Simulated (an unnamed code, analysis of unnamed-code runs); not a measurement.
# Reproducing a measured charge-transition level: substitutional N in diamond, part 2 of 2

How near does this set-up come to the measured charge-transition level? Subject: substitutional N in diamond. Set-up: HSE06 on PBE structures, 128-site cell, PBE lattice, 420 eV, k: the single point 1/4 1/4 1/4 then the zone centre alone, started with the impurity moved along one bond. The model is a cell of 128 host atoms with 1 C taken out and 1 N put in. The level is the Fermi energy at which two charge states have equal formation energy, after a correction for the images of the charge. Exact exchange opens the gap, stiffens bonds and lessens the self-interaction error, at many times the cost.

unnamed code; HSE06 on PBE structures, 128-site cell, PBE lattice, 420 eV, k: the single point 1/4 1/4 1/4 then the zone centre alone, started with the impurity moved along one bond.

So far: The starting structure; Relaxation, charge +1.

### 3. Single point, charge +1

The relaxed structure is kept, and the final numbers are taken at the final level and k-points.

This step: plane-wave PAW DFT, HSE06; single point of a defect supercell on the structure relaxed with PBE.

Input file point0/input.yaml:

```yaml
crystal:
  lattice:
    - [0.0, 7.14316351, 7.14316351]
    - [7.14316351, 0.0, 7.14316351]
    - [7.14316351, 7.14316351, 0.0]
  atoms:
    - { symbol: C, position: [0.124844467, 0.125037555, 0.125025733] }
    - { symbol: C, position: [0.187403844, 0.187560741, 0.187552892] }
    - { symbol: C, position: [0.124830277, 0.125025389, 0.374918522] }
    - { symbol: C, position: [0.187341291, 0.187510303, 0.437645044] }
    - { symbol: C, position: [0.124757568, 0.124959798, 0.625038754] }
    - { symbol: C, position: [0.187257716, 0.187457878, 0.687702917] }
    - { symbol: C, position: [0.124764752, 0.124962139, 0.875091017] }
    - { symbol: C, position: [0.187367999, 0.187542731, 0.937558628] }
    - { symbol: C, position: [0.124828876, 0.374926284, 0.125022775] }
    - { symbol: C, position: [0.187339639, 0.437654953, 0.187502391] }
    - { symbol: C, position: [0.125008921, 0.374761434, 0.374747763] }
    - { symbol: C, position: [0.187019743, 0.438041609, 0.438029509] }
    - { symbol: C, position: [0.12466185, 0.374801584, 0.625194834] }
    - { symbol: C, position: [0.187079484, 0.438065623, 0.686970373] }
    - { symbol: C, position: [0.125063941, 0.374803712, 0.875222922] }
    - { symbol: C, position: [0.187359466, 0.437670483, 0.937559137] }
    - { symbol: C, position: [0.124760937, 0.62505041, 0.124947132] }
    - { symbol: C, position: [0.187259931, 0.687710128, 0.187445803] }
    - { symbol: C, position: [0.124666183, 0.625201371, 0.37479023] }
    - { symbol: C, position: [0.187077508, 0.686978822, 0.438053308] }
    - { symbol: C, position: [0.124661257, 0.625236801, 0.625225843] }
    - { symbol: C, position: [0.187271878, 0.6877387, 0.687722908] }
    - { symbol: C, position: [0.124769056, 0.625069254, 0.875107818] }
    - { symbol: C, position: [0.187368965, 0.687659631, 0.937562277] }
    - { symbol: C, position: [0.124768667, 0.875095671, 0.124956075] }
    - { symbol: C, position: [0.187367768, 0.937568215, 0.187533837] }
    - { symbol: C, position: [0.125065955, 0.875229037, 0.374795077] }
    - { symbol: C, position: [0.187361356, 0.937567466, 0.437661556] }
    - { symbol: C, position: [0.124767678, 0.875117299, 0.625059406] }
    - { symbol: C, position: [0.187369603, 0.93757226, 0.687650675] }
[... 13 lines left out ...]
    - { symbol: "N", position: [0.437304614, 0.437521984, 0.437525572] }
[... 78 lines left out ...]
    - { symbol: C, position: [0.874855989, 0.875058481, 0.374934253] }
    - { symbol: C, position: [0.93727149, 0.937445595, 0.437711344] }
    - { symbol: C, position: [0.874854056, 0.875058227, 0.625057454] }
    - { symbol: C, position: [0.937385685, 0.937570968, 0.687643142] }
    - { symbol: C, position: [0.874859317, 0.875043669, 0.875032797] }
    - { symbol: C, position: [0.93739142, 0.937596192, 0.937582596] }
  host:
    repeats: [4, 4, 4]
    atoms:
      - { symbol: C, position: [0.5, 0.5, 0.5] }
      - { symbol: C, position: [0.75, 0.75, 0.75] }
total_charge: 1
basis:
  ecutwfc: 420
  xc_grid: 2
hamiltonian:
  xc: hse06
kpoints:
  mp_grid: { grid: [1, 1, 1] }
scf:
  occupations: { method: fermi_dirac, width: 0.01 }
  max_iter: 120
output:
  forces: true
  charged_corrections:
    epsilon: 5.85
    static_epsilon: 5.85
    defect_position: [0.4375, 0.4375, 0.4375]
  eigenvalues: true
checkpoint:
  read: "../relax0.run"
  write: "../point0.run"
  compress: false
  write_wavefunctions: true
  write_every: 100000
```

Launch:

```bash
dft run input.yaml --threads 4 --pin off --max-ram 7536MiB --backend cpu --events-out ev --progress --plain --runs-dir out
```

Numbers of over 12 decimals in the logs are rounded to 6 here.

Output:

```text
[...]
Warning: the atoms were moved onto the symmetric positions of the space group found under crystal.symmetry.tolerance 1.0e-5 (fractional; [...]
Warning: checkpoint.read: the run can stay near the saved state's solution: 100 site(s) moved relative to the saved geometry (max |Δs| = 6.503e-6 fractional); [...]
Warning: checkpoint.read: hamiltonian.xc differs: saved pbe, current hse06; the SCF iterates under this deck's functional from the saved state
exact exchange: scf.exx.singularity resolves to wigner_seitz, which cuts the screened interaction at the faces of the exchange supercell's Wigner-Seitz cell, so that each pair interacts once, at the shortest of its separations (the periodic images that this [...]
[...]
Crystal: 128 atoms, lattice volume = 728.957 Å³
Basis set: ecut = 420 eV, 14211 PW (Γ), exchange–correlation on 144×144×144 points (8 copies of the dense FFT grid, shifted against one another)
[...]
--- Forces (eV/Å), atoms counted from 1 ---
  atom   1  C      0.03567545     0.04545689     0.04545689
  atom   2  C     -0.03322966    -0.04313717    -0.04313717
  [... 33 atoms left out ...]
  atom  36  C     -0.04339416    -0.05172815    -0.05341077
  [... 1 atom left out ...]
  atom  38  C     -0.03745178    -0.03108518    -0.04905573
  [... 4 atoms left out ...]
  atom  43  C      0.14127203     0.14218817     0.14218817
  atom  44  N      0.01054176     0.01664053     0.01664053
  atom  45  C     -0.08445615    -0.08237337     0.09937588
  [... 4 atoms left out ...]
  atom  50  C     -0.03745178    -0.04905573    -0.03108518
  atom  51  C     -0.08445615     0.09937588    -0.08237337
  [... 16 atoms left out ...]
  atom  68  C     -0.04228563    -0.03052517    -0.04509804
  [... 5 atoms left out ...]
  atom  74  C     -0.04228563    -0.04509804    -0.03052517
  atom  75  C      0.09425051    -0.07896833    -0.07896833
  [... 53 atoms left out ...]
  max |Σ_I F_I| component: 3.55e-5 eV/Å
--- Charged-cell corrections in eV (Makov–Payne, q = +1.000 e, ε = 5.850) ---
[...]
E_corr1          = +0.394977  (monopole, q²α_M/2εL)
[...]
--- Band table (eV) ---
[...]
[key lines of the parts left out:]
Free energy (F): -32249.637414 eV
Fermi energy:    15.041408 eV
```

Elapsed: 3.2 min, on 4 threads of Arm Neoverse V2, shared host; peak memory 3.3 GiB; 12 min of CPU time.

Read from the output:

| Item | Value |
| --- | --- |
| free energy | -32249.6374 eV |

The series, run alike:

```csv
run,outcome,energy less the first (eV),moment (μB),time
"single point, charge +1",converged,0.0000,0.00,3.2 min
"single point, charge 0",converged,16.1959,1.00,5.4 min
```

### 4. Charge-transition levels

A charged cell feels its images and has its own zero of potential; this step corrects both and places the level between the host's band edges.

This step: place-levels on HSE06 runs: charge-transition levels with image-charge correction and potential alignment at the atomic sites.

Input file levels.yaml:

```yaml
host:
  run: host.point.run
states: [point0.run, point1.run]
geometry_from:
  point0.run: relax0.run
  point1.run: relax1.run
  host.point.run: host.relax.run
```

Launch:

```bash
dft place-levels levels.yaml -- --threads 4 --pin off --max-ram 7536MiB
```

Output:

```text
(+1/0) 3.172 eV above the valence edge, 2.132 eV under the conduction edge
  edges by hse06, gap 5.304 eV; the host is sampled to repeats of 10.10 Å
  the defect's cells are sampled to repeats of 10.10 Å, like sampling
  charge +1: -32249.2496 eV with its correction of +0.388 eV, at epsilon 5.85, aligned at sites: -0.0072 eV, mean over 41 atomic sites at or beyond 5.05 Å from the defect at [0.4375, 0.4375, 0.4375], with +0.000000 for the charge's moments and without [...]
  charge 0: +0.000 eV for its dipole among its images, +0.000 omitted
  of the host: (host) hybrid's levels can ripple along a path where its exchange mesh is coarse, and an extremum then takes the crest, of which none of its warnings tells: converge the edges in the exchange mesh (kpoints.mp_grid)
  of states[0] (point0.run): how wide its charge is, is not read beside other atoms or cores, and a band state would take no correction. [...]
  of states[1] (point1.run): its only k-point is the zone centre, where a defect's energies can be off by tenths of an eV or more: see "From the zone centre to a mesh" in the quickstart; stability_check_not_made
```

It took 0.18 s on 4 threads.

Numbers from this step:

* gap: 5.304 eV

### 5. Outcome

```
static dielectric constant used                   : 5.8
band gap of the host                              : 5.30 eV
(plus 1/0) level below the conduction-band bottom : 2.13 eV
time of the whole chain                           : 14 min on 4 threads
```

**Reading.** (+1/0) level below the conduction-band bottom: computed 2.13 eV, measured 1.7 eV; 0.43 eV deeper than the measurement. The level is counted in a gap of 5.30 eV, and the correction is screened by a dielectric constant of 5.8 from a linear-response run on the host (PBE). Limits: the zone centre alone is a coarse sampling for this cell; the structure comes from another functional than the final numbers.

[Logs are printed without paths, hosts, clocks, repeated set-up lines and the standing remarks that a program may print on its own settings, such as how far it seeks lower states.]

[Hosts, paths, dates, database ids (printed as entryN), source tags and the programs' standing remarks are cut or masked in the printed files.]

[For some hosts the program warned that the k-mesh of the response run may be too coarse for force constants and the static dielectric constant; such warnings are not shown here.]
